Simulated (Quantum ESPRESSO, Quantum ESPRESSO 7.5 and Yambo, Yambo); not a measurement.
# Quasiparticle gap of CuCl (Nantokite) in Yambo

Aim: the G0W0 gap of CuCl (Nantokite) on PBE, step by step.

Main program and level: Quantum ESPRESSO 7.5 and Yambo 5.3.0; PBE and many-body steps on it, plane waves.

This is a report of a sequence of runs, with most program output left out.

The database entry behind the starting cell differs from later determinations by our own check (0.1 to 0.3 % short, probably kX units), so it need not match the best structure at ambient conditions.

In doubt: a PseudoDojo file used here is known to give poor structures and forces, which bears on pressures, cells, forces and phonons.

### Step 1. Set-up

The structure is cubic, space group F-43m (No. 216). The conventional cell has a = 5.406 Å, b = 5.406 Å, c = 5.406 Å, α = 90.00°, β = 90.00°, γ = 90.00°. Cu has 4 Cl at 2.34 Å nearest. Cl has 4 Cu at 2.34 Å nearest. Farther neighbours and most contacts between anions are not listed.

The cell and positions come from the Crystallography Open Database and are kept as given unless a step says otherwise.

### Step 2. Ground state

This step: Quantum ESPRESSO 7.5; DFT, PBE, plane waves, norm-conserving pseudopotentials.

The ground-state density comes first.

Input file pw.in:

```
&control
  calculation = 'scf'
  prefix = 'x'
  outdir = 'o'
  pseudo_dir = 'pseudo'
/
&system
  ibrav = 0
  nat = 2
  ntyp = 2
  ecutwfc = 84.0
  nbnd = 18
  force_symmorphic = .true.
/
&electrons
  conv_thr = 1e-10
  electron_maxstep = 80
  mixing_beta = 0.5
/
ATOMIC_SPECIES
  Cu 63.546 Cu.upf
  Cl 35.45 Cl.upf
CELL_PARAMETERS angstrom
  -0.0000000000 2.7028500000 2.7028500000
  2.7028500000 -0.0000000000 2.7028500000
  2.7028500000 2.7028500000 -0.0000000000
ATOMIC_POSITIONS crystal
  Cu 0.0000000000 0.0000000000 0.0000000000
  Cl 0.2500000000 0.2500000000 0.2500000000
K_POINTS automatic
  6 6 6 0 0 0
```

On the command line:

```
OMP_NUM_THREADS=1 mpirun -n 4 pw.x -nk 4 -in pw.in > pw.out
```

The job ended after 7.2 s (4 MPI ranks of Arm Neoverse V1, shared host; peak memory 0.25 GiB).

This step gave:

```
total energy               : -5606.5114 eV
gap                        : 0.5332 eV
k of the valence top       : 0, 0, 0
k of the conduction bottom : 0, 0, 0
least direct gap           : 0.5332 eV
```

The gap is direct, at Γ.

### Step 3. Bands along the symmetry lines

Levels along a band path, at the cheap level, show where the edges lie and whether the meshes to come will hold them.

Input file pw.in:

```
&control
  calculation = 'bands'
  prefix = 'x'
  outdir = 'o'
  pseudo_dir = 'pseudo'
/
&system
  ibrav = 0
  nat = 2
  ntyp = 2
  ecutwfc = 84.0
  nbnd = 19
  force_symmorphic = .true.
/
&electrons
  conv_thr = 1e-9
  electron_maxstep = 80
  diago_full_acc = .true.
  diago_thr_init = 5e-6
/
ATOMIC_SPECIES
  Cu 63.546 Cu.upf
  Cl 35.45 Cl.upf
CELL_PARAMETERS angstrom
  -0.0000000000 2.7028500000 2.7028500000
  2.7028500000 -0.0000000000 2.7028500000
  2.7028500000 2.7028500000 -0.0000000000
ATOMIC_POSITIONS crystal
  Cu 0.0000000000 0.0000000000 0.0000000000
  Cl 0.2500000000 0.2500000000 0.2500000000
K_POINTS crystal
  50
  0.00000000 0.00000000 0.00000000 1
  -0.06250000 -0.06250000 0.00000000 1
  -0.12500000 -0.12500000 0.00000000 1
  -0.18750000 -0.18750000 0.00000000 1
  -0.25000000 -0.25000000 0.00000000 1
  -0.31250000 -0.31250000 0.00000000 1
  -0.37500000 -0.37500000 0.00000000 1
  -0.43750000 -0.43750000 0.00000000 1
  -0.50000000 -0.50000000 0.00000000 1
  -0.48437500 -0.48437500 0.03125000 1
  -0.46875000 -0.46875000 0.06250000 1
  -0.45312500 -0.45312500 0.09375000 1
  -0.43750000 -0.43750000 0.12500000 1
  -0.42187500 -0.42187500 0.15625000 1
  -0.40625000 -0.40625000 0.18750000 1
  -0.39062500 -0.39062500 0.21875000 1
  -0.37500000 -0.37500000 0.25000000 1
  -0.37500000 0.00000000 0.37500000 1
  -0.32812500 0.00000000 0.32812500 1
  -0.28125000 0.00000000 0.28125000 1
  -0.23437500 0.00000000 0.23437500 1
  -0.18750000 0.00000000 0.18750000 1
  -0.14062500 0.00000000 0.14062500 1
  -0.09375000 0.00000000 0.09375000 1
  -0.04687500 0.00000000 0.04687500 1
  0.00000000 0.00000000 0.00000000 1
  0.00000000 0.00000000 0.06250000 1
  0.00000000 0.00000000 0.12500000 1
  0.00000000 0.00000000 0.18750000 1
  0.00000000 0.00000000 0.25000000 1
  0.00000000 0.00000000 0.31250000 1
  0.00000000 0.00000000 0.37500000 1
  0.00000000 0.00000000 0.43750000 1
  -0.00000000 -0.00000000 0.50000000 1
  -0.06250000 -0.03125000 0.46875000 1
  -0.12500000 -0.06250000 0.43750000 1
  -0.18750000 -0.09375000 0.40625000 1
  -0.25000000 -0.12500000 0.37500000 1
  -0.31250000 -0.15625000 0.34375000 1
  -0.37500000 -0.18750000 0.31250000 1
  -0.43750000 -0.21875000 0.28125000 1
  -0.50000000 -0.25000000 0.25000000 1
  -0.50000000 -0.28125000 0.21875000 1
  -0.50000000 -0.31250000 0.18750000 1
  -0.50000000 -0.34375000 0.15625000 1
  -0.50000000 -0.37500000 0.12500000 1
  -0.50000000 -0.40625000 0.09375000 1
  -0.50000000 -0.43750000 0.06250000 1
  -0.50000000 -0.46875000 0.03125000 1
  -0.50000000 -0.50000000 0.00000000 1
```

It took 5.6 s on 4 MPI ranks; peak memory 0.22 GiB; 22 s of CPU time.

Numbers from this step:

```
gap                        : 0.5333 eV
k of the valence top       : 0, 0, 0
k of the conduction bottom : 0, 0, 0
least direct gap           : 0.5333 eV
```

The gap is 0.533 eV, as in the run before at this level.

Electronic bands along the path, in eV, zero at the top of the highest filled band:

```csv
point,band 10,band 11,band 12,band 13,band 14,band 15,band 16,band 17
Γ,-1.50,0.00,0.00,0.00,0.53,6.64,6.64,6.64
halfway,-1.40,-0.64,-0.60,-0.60,2.81,4.95,8.15,8.15
X,-1.39,-1.31,-1.11,-1.11,3.42,4.44,8.76,10.96
halfway,-1.42,-1.35,-1.04,-1.04,3.70,4.63,8.52,10.18
U,-1.42,-1.34,-1.03,-0.88,4.19,5.09,8.04,9.13
jump to K,-1.42,-1.34,-1.03,-0.88,4.19,5.09,8.04,9.13
halfway,-1.44,-0.92,-0.73,-0.26,2.99,5.91,6.68,7.45
Γ,-1.50,0.00,0.00,0.00,0.53,6.64,6.64,6.64
halfway,-1.50,-0.84,-0.26,-0.26,2.19,6.00,7.14,7.14
L,-1.42,-1.37,-0.57,-0.57,2.88,6.80,7.08,7.08
halfway,-1.47,-1.32,-0.90,-0.69,4.13,5.57,6.98,8.22
W,-1.59,-1.32,-1.12,-0.79,5.03,5.20,7.39,7.77
halfway,-1.52,-1.32,-1.11,-0.91,4.04,4.77,8.30,9.07
X,-1.39,-1.31,-1.11,-1.11,3.42,4.44,8.76,10.96
```

### Step 4. Empty states on the mesh, 4×4×4 mesh, 138 bands

The sums over transitions need many empty states on a uniform mesh; this step solves for them.

Input file pw.in:

```
&control
  calculation = 'nscf'
  prefix = 'x'
  outdir = 'o'
  pseudo_dir = 'pseudo'
/
&system
  ibrav = 0
  nat = 2
  ntyp = 2
  ecutwfc = 84.0
  nbnd = 138
  force_symmorphic = .true.
/
&electrons
  conv_thr = 1e-9
  electron_maxstep = 80
  diago_full_acc = .true.
  diago_thr_init = 5e-6
/
ATOMIC_SPECIES
  Cu 63.546 Cu.upf
  Cl 35.45 Cl.upf
CELL_PARAMETERS angstrom
  -0.0000000000 2.7028500000 2.7028500000
  2.7028500000 -0.0000000000 2.7028500000
  2.7028500000 2.7028500000 -0.0000000000
ATOMIC_POSITIONS crystal
  Cu 0.0000000000 0.0000000000 0.0000000000
  Cl 0.2500000000 0.2500000000 0.2500000000
K_POINTS automatic
  4 4 4 0 0 0
```

Elapsed: 9.2 s, on 4 MPI ranks; peak memory 0.36 GiB.

Numbers from this step:

| Property | Result |
| --- | --- |
| gap | 0.5333 eV |
| k of the valence top | 0, 0, 0 |
| k of the conduction bottom | 0, 0, 0 |
| least direct gap | 0.5333 eV |
| k points computed | 8 |
| lowest point of the top converged band, above the valence top | 113.3635 eV |

On this mesh the gap is 0.533 eV.

### Step 5. Conversion and set-up

This step: Yambo 5.3.0; conversion and set-up on PBE, plane waves, norm-conserving pseudopotentials.

The states are converted to the many-body program's format and the q mesh is built.

On the command line:

```
(cd o/x.save; p2y > p2y.log; mv SAVE ../..); yambo > setup.log
```

### Step 6. Screening and self-energy, 4×4×4 mesh, 138 bands, screening to 204.1 eV

G0W0 replaces the xc potential by the self-energy, built once from these orbitals. Only a window of levels is corrected, while the sums run over the empty bands that the input names.

This step: G0W0 on PBE, plane waves, norm-conserving pseudopotentials.

Input file gw1.in:

```
HF_and_locXC
gw0
dyson
ppa
em1d
rim_cut
RandQpts= 1000000
RandGvec= 1 RL
EXXRLvcs= 84 Ry
VXCRLvcs= 336 Ry
Chimod= "HARTREE"
% BndsRnXp
 1 | 138 |
%
NGsBlkXp= 15 Ry
% LongDrXp
 1 | 1 | 1 |
%
% GbndRnge
 1 | 138 |
%
DysSolver= "n"
ExtendOut
PPAPntXp= 27.21138 eV
% QPkrange
 1 | 1 | 12 | 15 |
%
```

On the command line:

```
OMP_NUM_THREADS=1 mpirun -n 4 yambo -F gw1.in -J gw1 -C gw1 > gw1.log
```

This step gave:

| Property | Result |
| --- | --- |
| G0W0 gap on the points computed | 1.132 eV |
| starting gap on the mesh | 0.5333 eV |
| k of the valence top | 0, 0, 0 |
| k of the conduction bottom | 0, 0, 0 |
| least direct G0W0 gap on the computed points | 1.132 eV |
| Z at the valence top | 0.7445 |
| Z at the conduction bottom | 0.8155 |

The gap on the mesh goes from 0.53 eV to 1.13 eV, a correction of +0.60 eV.

Limits: finite bands, cutoff and mesh; d shell near the gap, gap tends to lie low; coarse k mesh. v1 is the top filled band, c1 the lowest empty one. The levels before and after the correction (eV, zero at the valence-band top of each column):

```csv
,conduction bottom,valence top
Kohn-Sham,0.53,0.00
G0W0,1.13,0.00
```

```csv
,level,energy (eV)
Kohn-Sham,Γ v2-v1,0.000
Kohn-Sham,Γ c1,0.533
Kohn-Sham,Γ c2,6.641
G0W0,Γ v2-v1,0.000
G0W0,Γ c1,1.132
G0W0,Γ c2,7.652
```

### Step 7. Where the time went

Times are wall times on the hardware named with each run, good to a factor of about two.

```csv
step,time,memory (GiB)
ground state,7.2 s,0.25
bands along the symmetry lines,5.6 s,0.22
empty states on the mesh,9.2 s,0.36
```

### Step 8. Summary of results

| Quantity | Value |
| --- | --- |
| PBE gap | 0.53 eV, direct |
| G0W0 gap on the mesh | 1.13 eV |
| GW settings | 4×4×4 mesh, 138 bands, screening to 204.1 eV, Godby-Needs plasmon pole |
| known limits | not at the basis limit; d shell near the gap, gap tends to lie low; coarse k mesh |

What this shows: G0W0 moves the gap on the mesh from 0.53 eV to 1.13 eV (+0.60 eV), with Z of 0.74 and 0.82 at the edges. Only 1 of the mesh's irreducible points was corrected, so a valley elsewhere could overtake. The dearest step here is «screening and self-energy». Bands and cutoff are finite, so the gap is not at the basis limit. The miss can reach some tenths of an eV and take either sign; the mesh is an error of its own. In the G0W0 run levels were corrected at 1 k point alone, so a gap called «on the mesh» is the least over those, and an edge elsewhere would be missed. The 4×4×4 mesh is coarse for this cell, which bears on the long-range parts of exchange and screening. A d shell, filled or nearly so, lies near the gap. One-shot GW converges very slowly in bands there, not always from below, and on a semilocal start the gap tends to come out low; starts rich in exact exchange can overshoot instead.

[Paths, hosts, dates, memory and timing lines, banners, echoed tables and standing remarks are left out of the program output.]

[Logs are printed without paths, hosts, clocks, repeated set-up lines and the standing remarks that a program may print on its own settings, such as how far it seeks lower states.]

[Runs of the session that timed out or met a known fault of the program may be left out.]

[Hosts, paths, dates, database ids (printed as entryN), source tags and the programs' standing remarks are cut or masked in the printed files.]
